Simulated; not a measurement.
**CrBr2: parallel and opposed starts**

Aim: find out whether CrBr2 carries moments, and which collinear order costs least.

Program: an electronic-structure code. Level of theory: PBEsol with U = 3.5 eV on Cr d; plane-wave spin-polarised DFT, collinear, default PAW files, self-consistent single point. Results are calculated unless marked as measured.

## Step 1: Set-up

Symmetry: C2/m, No. 12, monoclinic system. Conventional cell: a = 7.489 Å, b = 3.662 Å, c = 6.507 Å, α = 90.00°, β = 96.41°, γ = 90.00°. Nearest to Cr lie 6 Br at 2.55 to 3.20 Å. Nearest to Br lie 3 Cr at 2.55 to 3.20 Å. Farther neighbours and most contacts between anions are not listed.

## Step 2: Order 1, typed as ferro +

The first start has every moment pointing the same way.

input.yaml

```yaml
crystal:
  lattice:
    - [3.744669, -1.831055, 0.0]
    - [3.744669, 1.831055, 0.0]
    - [-0.726847, 0.0, 6.465946]
  atoms:
    - { symbol: Cr, position: [0.0, 0.0, 0.0], spin: 3.0 }
    - { symbol: Br, position: [0.645774, 0.645774, 0.233228] }
    - { symbol: Br, position: [0.354226, 0.354226, 0.766772] }
magnetization:
  spin_polarized: true
kpoints:
  mp_grid: { grid: [10, 10, 6] }
hamiltonian:
  xc: pbesol
  hubbard: { sites: [{ species: Cr, l: d, u_eff: 3.5 }] }
scf:
  occupations: { method: fermi_dirac, width: 0.05 }
checkpoint:
  write: ground.run
  compress: false
  write_wavefunctions: false
  write_every: 100000
```

Launch:

```console
dft run input.yaml --threads 4 --pin off --max-ram 8192MiB --backend cpu --events-out ev --progress --plain --runs-dir out
```

Numbers of over 12 decimals in the logs are rounded to 6 here.

Output:

```text
Cr: projections on atomic orbitals take those of the free atom [Ne] 3s2 3p6 3d5 4s1, of charge +0.00 (hamiltonian.pseudopotentials.projection_atoms); the dataset's partial waves leave at most 7.0e-7 of an orbital's norm unspanned inside its sphere
Br: projections on atomic orbitals take those of the free atom [Ar 3d10] 4s2 4p5, of charge +0.00 (hamiltonian.pseudopotentials.projection_atoms); the dataset's partial waves leave at most 2.8e-6 of an orbital's norm unspanned inside its sphere
Engine: dft, x86_64-unknown-linux-gnu
Pseudopotentials: kind: paw
Pseudopotential: Cr, paw, valence charge 14, recommended cutoff 420 eV (normal), Cr.paw
Pseudopotential: Br, paw, valence charge 7, recommended cutoff 420 eV (normal), Br.paw
Functional definition: PBEsol
  exchange = pbesol_x
  correlation = pbesol_c
Crystal: 3 atoms, lattice volume = 88.670 Å³
Basis set: ecut = 420 eV, 1723 PW (Γ)
Bands: 20, of which v1, the nominal top of the filled ones, is band 14 counted from 1 (13 counted from 0)
Symmetry: 4 space group operations
Space group: C2/m (ITA 12), of the structure as read, at distance tolerance 4.5e-5 Å
Magnetic group: BNS 12.58 (UNI 65), of the structure as read, at distance tolerance 4.5e-5 Å
k-points: 172 of 600
Non-local potential: Cr, projectors of the file, l = 0: 3, l = 1: 2, l = 2: 3, l = 3: 1
Non-local potential: Br, projectors of the file, l = 0: 2, l = 1: 2, l = 2: 2
PAW form: soft (Blöchl's): semilocal exchange-correlation on the pseudo side does not see the compensation charge
PAW frozen core: Cr, regenerated for the run's functional, and the local potential with it (the file was generated under x = pbe(κ = 0.804, μ = 0.219515), c = pbe(β = 0.066725))
PAW frozen core: Br, regenerated for the run's functional, and the local potential with it (the file was generated under x = pbe(κ = 0.804, μ = 0.219515), c = pbe(β = 0.066725))
PAW one-centre angular grid: Cr, 590 points (default); XC on 64 Gauss nodes
PAW one-centre angular grid: Br, 110 points (default); XC on 64 Gauss nodes
Initial density: superposition of atomic densities (chi_scale 0.1, normalization cell, long waves kept (reshape's long-wave potential 0.18 eV rms))
Starting moments: Σ|m| = 3 μB on 1 of 3 sites
Initial wavefunctions: pseudopotential atomic-orbital guess
Functional: x = pbesol(κ = 0.804, μ = 0.123457), c = pbesol(β = 0.046)
SCF iter   1: F=—  HF=-8823.078111 eV  |F-HF|=—  |Δ(HF+E_count)|=         —  Δρ=7.33e-2 (↑7.33e-2 ↓2.03e-2)  dr2=1.06e1  dr2_m=1.11e0  M=4.000 μB ∫|m|=4.533 μB  β_m=1.00  ethr=3.10e-3  ⟨swp⟩=6.2  Hψ=33814  notcnv=0
preconditioner: auto → Resta (q_TF=auto, 2.251 Å⁻¹)  ε∞=4.9  [insulator: Δε(μ)=0.188 eV  Ē_g=8.913 eV  σ=0.050 eV  W_gap=0.72  n_scr=22 (ndim 8)  ℏωp=17.6 eV  f_vac=0.077  D(μ)=0.19/eV (n_scr^D=0)  ε∞_Penn≈4.9]
spin=Collinear: Resta preconditioning applied to the charge; magnetization (m = ρ↑ − ρ↓) channel mixes plain (no charge-response kernel on spin).
SCF iter   2: F=—  HF=-8821.928315 eV  |F-HF|=—  |Δ(HF+E_count)|=    1.15e0  Δρ=1.74e-2 (↑1.74e-2 ↓8.16e-3)  dr2=7.87e-1  dr2_m=5.10e-2  M=4.000 μB ∫|m|=4.497 μB  β_m=1.00  ethr=3.10e-3  ⟨swp⟩=3.0  Hψ=17529  notcnv=0  defer=333
SCF iter   3: F=—  HF=-8822.278325 eV  |F-HF|=—  |Δ(HF+E_count)|=   3.50e-1  Δρ=1.03e-2 (↑1.03e-2 ↓6.38e-3)  dr2=2.89e-1  dr2_m=4.89e-3  M=4.000 μB ∫|m|=4.487 μB  β_m=1.00  ethr=2.81e-3  ⟨swp⟩=2.0  Hψ=9316  notcnv=0  defer=333
SCF iter   4: F=—  HF=-8822.419241 eV  |F-HF|=—  |Δ(HF+E_count)|=   1.41e-1  Δρ=2.93e-3 (↑2.93e-3 ↓1.75e-3)  dr2=1.66e-2  dr2_m=1.16e-3  M=4.000 μB ∫|m|=4.480 μB  β_m=0.30  ethr=1.03e-3  ⟨swp⟩=2.2  Hψ=12886  notcnv=0  defer=333
Mixer restart at iter 4: flushing history
spin-set hold released at iteration 4 (site moments contracting): the magnetisation degrees of freedom join the quasi-Newton model from the next iteration; the mixer history was flushed
SCF iter   5: F=—  HF=-8822.520570 eV  |F-HF|=—  |Δ(HF+E_count)|=   1.01e-1  Δρ=2.80e-3 (↑2.80e-3 ↓1.45e-3)  dr2=1.71e-2  dr2_m=7.07e-4  M=4.000 μB ∫|m|=4.445 μB  β_m=0.65  ethr=5.91e-5  ⟨swp⟩=2.2  Hψ=11377  notcnv=0  defer=333
SCF iter   6: F=—  HF=-8822.646388 eV  |F-HF|=—  |Δ(HF+E_count)|=   1.26e-1  Δρ=3.77e-3 (↑3.77e-3 ↓1.27e-3)  dr2=1.52e-2  dr2_m=1.82e-3  M=4.000 μB ∫|m|=4.393 μB  β_m=0.58  ethr=5.91e-5  ⟨swp⟩=2.3  Hψ=13229  notcnv=0  defer=333
SCF iter   7: F=—  HF=-8822.644310 eV  |F-HF|=—  |Δ(HF+E_count)|=   2.08e-3  Δρ=8.52e-4 (↑8.52e-4 ↓4.36e-4)  dr2=6.25e-4  dr2_m=2.50e-4  M=4.000 μB ∫|m|=4.361 μB  β_m=0.79  ethr=5.43e-5  ⟨swp⟩=2.0  Hψ=13933  notcnv=0  defer=333
SCF iter   8: F=—  HF=-8822.645364 eV  |F-HF|=—  |Δ(HF+E_count)|=   1.05e-3  Δρ=2.14e-4 (↑2.14e-4 ↓1.52e-4)  dr2=5.18e-5  dr2_m=2.10e-5  M=4.000 μB ∫|m|=4.348 μB  β_m=0.89  ethr=2.23e-6  ⟨swp⟩=2.2  Hψ=10098  notcnv=0  defer=329
SCF iter   9: F=—  HF=-8822.645508 eV  |F-HF|=—  |Δ(HF+E_count)|=   1.44e-4  Δρ=5.48e-5 (↑5.48e-5 ↓2.01e-5)  dr2=4.15e-6  dr2_m=7.05e-7  M=4.000 μB ∫|m|=4.342 μB  β_m=0.95  ethr=1.85e-7  ⟨swp⟩=2.1  Hψ=10360  notcnv=0  defer=329
SCF iter  10: F=—  HF=-8822.645516 eV  |F-HF|=—  |Δ(HF+E_count)|=   7.64e-6  Δρ=9.08e-6 (↑8.34e-6 ↓9.08e-6)  dr2=4.58e-7  dr2_m=2.59e-9  M=4.000 μB ∫|m|=4.342 μB  β_m=0.97  ethr=1.48e-8  ⟨swp⟩=2.3  Hψ=9967  notcnv=0  defer=329
SCF iter  11: F=—  HF=-8822.645517 eV  |F-HF|=—  |Δ(HF+E_count)|=   1.06e-6  Δρ=8.66e-6 (↑8.66e-6 ↓2.28e-6)  dr2=1.49e-7  dr2_m=1.14e-8  M=4.000 μB ∫|m|=4.342 μB  β_m=0.99  ethr=3.57e-10  ⟨swp⟩=3.0  Hψ=15904  notcnv=0
SCF iter  12: F=-8822.645517 eV  HF=-8822.645517 eV  |F-HF|=8.23e-9  |Δ(HF+E_count)|=   9.84e-8  Δρ=3.82e-6 (↑3.82e-6 ↓7.93e-7)  dr2=1.72e-8  dr2_m=2.33e-9  M=4.000 μB ∫|m|=4.342 μB  ethr=3.57e-10  ⟨swp⟩=2.0  Hψ=12717  notcnv=0
SCF 1 converged in 12 iterations: F = -8822.645517 eV  dr2 = 1.72e-8
  greatest PAW one-centre occupation: 1.000 electrons in one spin orbital (limit 2), on the Cr atom at site 0 (counted from 0), in its partial waves of l = 0
SCF converged after 12 iterations
Magnetization: 4.0000 μB (16.0000 up, 12.0000 down)
Absolute magnetization: 4.3385 μB (∫|ρ↑−ρ↓|, with the PAW one-centre terms)
Spin contamination: 0.0578 ħ² per cell (⟨S²⟩ above its minimum at these occupations)
Per-site moments (μB) at R_I (Å): [(3.589855, 1.049847), (-0.057371, 1.049847), (-0.057371, 1.049847)]
Free energy (F): -8822.645517 eV
Harris-Foulkes:  -8822.645517 eV  (|F-HF|=8.23e-9)
Internal energy: -8822.645517 eV  (E = F + TS)
E sigma→0 (E₀):  -8822.645517 eV
Fermi energy:    4.299205 eV
--- Per-component energies (eV) ---
  E_band       = -384.756845
  E_kinetic    = 606.378663
  E_local      = -3154.693935  (includes V_loc(G=0)·N_el)
  E_nonlocal   = 228.558393
  E_hartree    = 1295.370393
  E_xc         = -658.116676
  E_vxc        = -380.468347  (∫ρ·V_xc dr)
  E_hubbard    = 0.965208  (on-site DFT+U / exact-exchange correction)
  E_vhub       = -6.201131  (the Hubbard potential's part of the band-sum identity)
  E_paw        = -5578.116130  (= ΣΔE_a)
  E_vpaw       = -269.063301  (= ΣTr[D̂ρ^β])
  E_aug_tail   = 0.000340  (compensation charges beyond the density's cutoff)
  E_ewald      = -1563.336315
  E_core_change = 0.344540  (= ΣΔE_core)
  E_smearing   = -0.000000  (= −TS)
  E_closure    = -0.000000  (closes the sum)
  Σ components = -8822.645517   (vs F -8822.645517, Δ=0.00e0)
Occupation matrices written to <dir>
```

Run time: 7.3 s. Hardware: 4 threads of Intel Xeon 6975P-C (Granite Rapids), shared host; peak memory 0.84 GiB; 24 s of CPU time.

In the SCF lines HF is the Harris–Foulkes energy and dr2 the Hartree energy of the density residual, in eV; the loop may stop once dr2 is under the threshold and the program's other checks hold. Hψ counts applications of the Hamiltonian.

Site moment by atom:

```
atom  site moment (μB)
 Cr1              3.59
 Br2             -0.06
 Br3             -0.06
```

The run ends ferromagnetic, with moments up to 3.59 μB.

## Step 3: Order 2, typed as antiferro q=(1/2,1/2,0) +−

Wavevectors q are in fractions of the reciprocal vectors of the first cell as typed.

Opposed moments come next; the k mesh has the same density, so that energies compare.

The shells start from the occupation matrices of the lowest run so far, in the hope that the orders share one orbital state.

This order needs a doubled cell of 6 atoms.

input.yaml

```yaml
crystal:
  lattice:
    - [7.489338, -3.66211, 0.0]
    - [7.489338, 0.0, 0.0]
    - [-0.726847, 0.0, 6.465946]
  atoms:
    - { symbol: Cr, position: [0.0, 0.0, 0.0], spin: 3.0 }
    - { symbol: Cr, position: [0.5, 0.0, 0.0], spin: -3.0 }
    - { symbol: Br, position: [0.0, 0.645774, 0.233228] }
    - { symbol: Br, position: [0.5, 0.645774, 0.233228] }
    - { symbol: Br, position: [0.0, 0.354226, 0.766772] }
    - { symbol: Br, position: [0.5, 0.354226, 0.766772] }
magnetization:
  spin_polarized: true
kpoints:
  mp_grid: { grid: [5, 10, 6] }
hamiltonian:
  xc: pbesol
  hubbard:
    occupation_matrices:
      a0_more:
        matrix:
          - [0.9936, 0.0012, 0.0, -0.0001, 0.0]
          - [0.0012, 0.9874, 0.0, -0.005, 0.0]
          - [0.0, 0.0, 0.5282, 0.0, 0.2841]
          - [-0.0001, -0.005, 0.0, 0.9903, 0.0]
          - [0.0, 0.0, 0.2841, 0.0, 0.8221]
      a0_less:
        matrix:
          - [0.0329, -0.0059, 0.0, 0.0036, 0.0]
          - [-0.0059, 0.0433, 0.0, 0.0099, 0.0]
          - [0.0, 0.0, 0.1324, 0.0, -0.0637]
          - [0.0036, 0.0099, 0.0, 0.0468, 0.0]
          - [0.0, 0.0, -0.0637, 0.0, 0.0696]
    sites:
      - { site: 0, l: d, u_eff: 3.5, starting_ns: [{ spin: up, occupation_matrix: a0_more }, { spin: down, occupation_matrix: a0_less }] }
      - { site: 1, l: d, u_eff: 3.5, starting_ns: [{ spin: up, occupation_matrix: a0_less }, { spin: down, occupation_matrix: a0_more }] }
scf:
  occupations: { method: fermi_dirac, width: 0.05 }
  lower_state_search: "off"
checkpoint:
  write: ground.run
  compress: false
  write_wavefunctions: false
  write_every: 100000
```

Output:

```text
[...]
Crystal: 6 atoms, lattice volume = 177.340 Å³
Basis set: ecut = 420 eV, 3469 PW (Γ)
Bands: 38, of which v1, the nominal top of the filled ones, is band 28 counted from 1 (27 counted from 0)
Symmetry: 4 space group operations
[...]
k-points: 96 of 300
[...]
Starting moments: Σ|m| = 6 μB on 2 of 6 sites
Starting magnetic order: antiferromagnet; a translation exchanges its spin sublattices: spin-degenerate at every k-point
[...]
SCF iter   1: F=—  HF=-17646.522895 eV  |F-HF|=—  |Δ(HF+E_count)|=         —  Δρ=4.62e-2 (↑4.62e-2 ↓4.62e-2)  dr2=1.45e1  dr2_m=1.80e0  M=0.000 μB ∫|m|=8.629 μB  β_m=1.00  ethr=3.10e-3  ⟨swp⟩=8.2  Hψ=17092  notcnv=0  defer=5
[...]
SCF iter  14: F=-17645.299050 eV  HF=-17645.299050 eV  |F-HF|=1.59e-8  |Δ(HF+E_count)|=   4.75e-9  Δρ=1.46e-6 (↑1.46e-6 ↓1.46e-6)  dr2=1.67e-8  dr2_m=8.12e-10  M=0.000 μB ∫|m|=8.648 μB  ethr=3.75e-12  ⟨swp⟩=1.0  Hψ=10135  notcnv=0
SCF 1 converged in 14 iterations: F = -17645.299050 eV  dr2 = 1.67e-8
[...]
SCF converged after 14 iterations
an eigenvalue changed by more than its tolerance at an iteration that met the thresholds in force, so the SCF went on 2 times, its first undamped step at iteration 13: the last check found none over its tolerance
Magnetization: 0.0000 μB (28.0000 up, 28.0000 down)
Absolute magnetization: 8.6444 μB (∫|ρ↑−ρ↓|, with the PAW one-centre terms)
[...]
Per-site moments (μB) at R_I (Å): [(3.584999, 1.049847), (-3.584999, 1.049847), (0.073344, 1.049847), (-0.073344, 1.049847), (0.073344, 1.049847), (-0.073344, 1.049847)]
Free energy (F): -17645.299050 eV
[...]
Internal energy: -17645.299050 eV  (E = F + TS)
E sigma→0 (E₀):  -17645.299050 eV
Fermi energy:    4.176359 eV
[...]
--- Specified on-site occupations, and those of the state reported ---
  electrons in the specified blocks: 9.2932 specified, 9.2963 found
  site 0 (l=d) ↓: largest change of an orbital's occupation 0.0027; electrons 0.3250 specified, 0.3280 found; spectral distance 0.0018
  site 1 (l=d) ↑: largest change of an orbital's occupation 0.0027; electrons 0.3250 specified, 0.3280 found; spectral distance 0.0018
[...]
Occupation matrices written to <dir>
```

Wall time 12 s (4 threads); peak memory 1.4 GiB.

Site moment by atom:

```
atom  site moment (μB)
 Cr1              3.58
 Cr2             -3.58
 Br3              0.07
 Br4             -0.07
 Br5              0.07
 Br6             -0.07
```

The run ends antiferromagnetic, with moments up to 3.58 μB, 1.34 meV an atom below the first run in free energy.

[end of part 1 of 2]

[Logs and program files are shortened in this print: banners, set-up blocks, solver, clock and traceback lines can be left out without a mark of their own.]

[Logs are printed without paths, hosts, clocks, repeated set-up lines and the standing remarks that a program may print on its own settings, such as how far it seeks lower states.]

[Hosts, paths, dates, database ids (printed as entryN), source tags and the programs' standing remarks are cut or masked in the printed files.]

[Where a cell is said to come from a database of computed structures, the database is the Materials Project.]
